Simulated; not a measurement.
G0W0 rungs for GaS (P6_3/mmc).

```yaml
crystal:
  lattice:
    - [3.58500, 0.00000, 0.00000]
    - [-1.79250, 3.10470, 0.00000]
    - [0.00000, 0.00000, 15.50000]
  atoms:
    - { symbol: Ga, position: [0.33333, 0.66667, 0.17000] }
    - { symbol: Ga, position: [0.66667, 0.33333, 0.67000] }
    - { symbol: Ga, position: [0.33333, 0.66667, 0.33000] }
    - { symbol: Ga, position: [0.66667, 0.33333, 0.83000] }
    - { symbol: S, position: [0.33333, 0.66667, 0.60000] }
    - { symbol: S, position: [0.66667, 0.33333, 0.10000] }
    - { symbol: S, position: [0.33333, 0.66667, 0.90000] }
    - { symbol: S, position: [0.66667, 0.33333, 0.40000] }
```

The cell and positions come from the Crystallography Open Database and are kept as given unless a step says otherwise.

Runs so far (start PBE, PAW set soft_1 files, 6×6×2 mesh). Times are wall times on 1 × NVIDIA H100 80GB HBM3 (shared by 6 runs) with 2 threads of AMD EPYC 7R13 (Zen 3), shared host, good to a factor of about two.

```
bands summed  cutoff (eV)  gap on the mesh (eV)     time
         176           50                 2.188     19 s
         429          100                 2.348     55 s
         757          150                 2.427  2.1 min
```

Question: What should the next rung give, with 1316 bands and screening to 220 eV, and where is the limit?

The error falls about as one over the bands when the cutoff rises with them. A line through the two highest rungs given predicts 2.471 eV; the run gave 2.474 eV, close to it. The two highest rungs put the limit near 2.537 eV, the pair below near 2.530 eV; their difference is a rough measure of what is unsettled in bands and cutoff; the mesh is a separate error.

Gaps are over the mesh's points; an edge off the mesh would be missed. Limits: not at the basis limit; no spin-orbit coupling.

[Paths, hosts, dates, memory and timing lines, banners, echoed tables and standing remarks are left out of the program output.]

[Logs are printed without paths, hosts, clocks, repeated set-up lines and the standing remarks that a program may print on its own settings, such as how far it seeks lower states.]

[Runs of the session that timed out or met a known fault of the program may be left out.]

[Cells called generated may have been cut or substituted from an entry of the Crystallography Open Database or the Materials Project.]

[Hosts, paths, dates, database ids (printed as entryN), source tags and the programs' standing remarks are cut or masked in the printed files.]
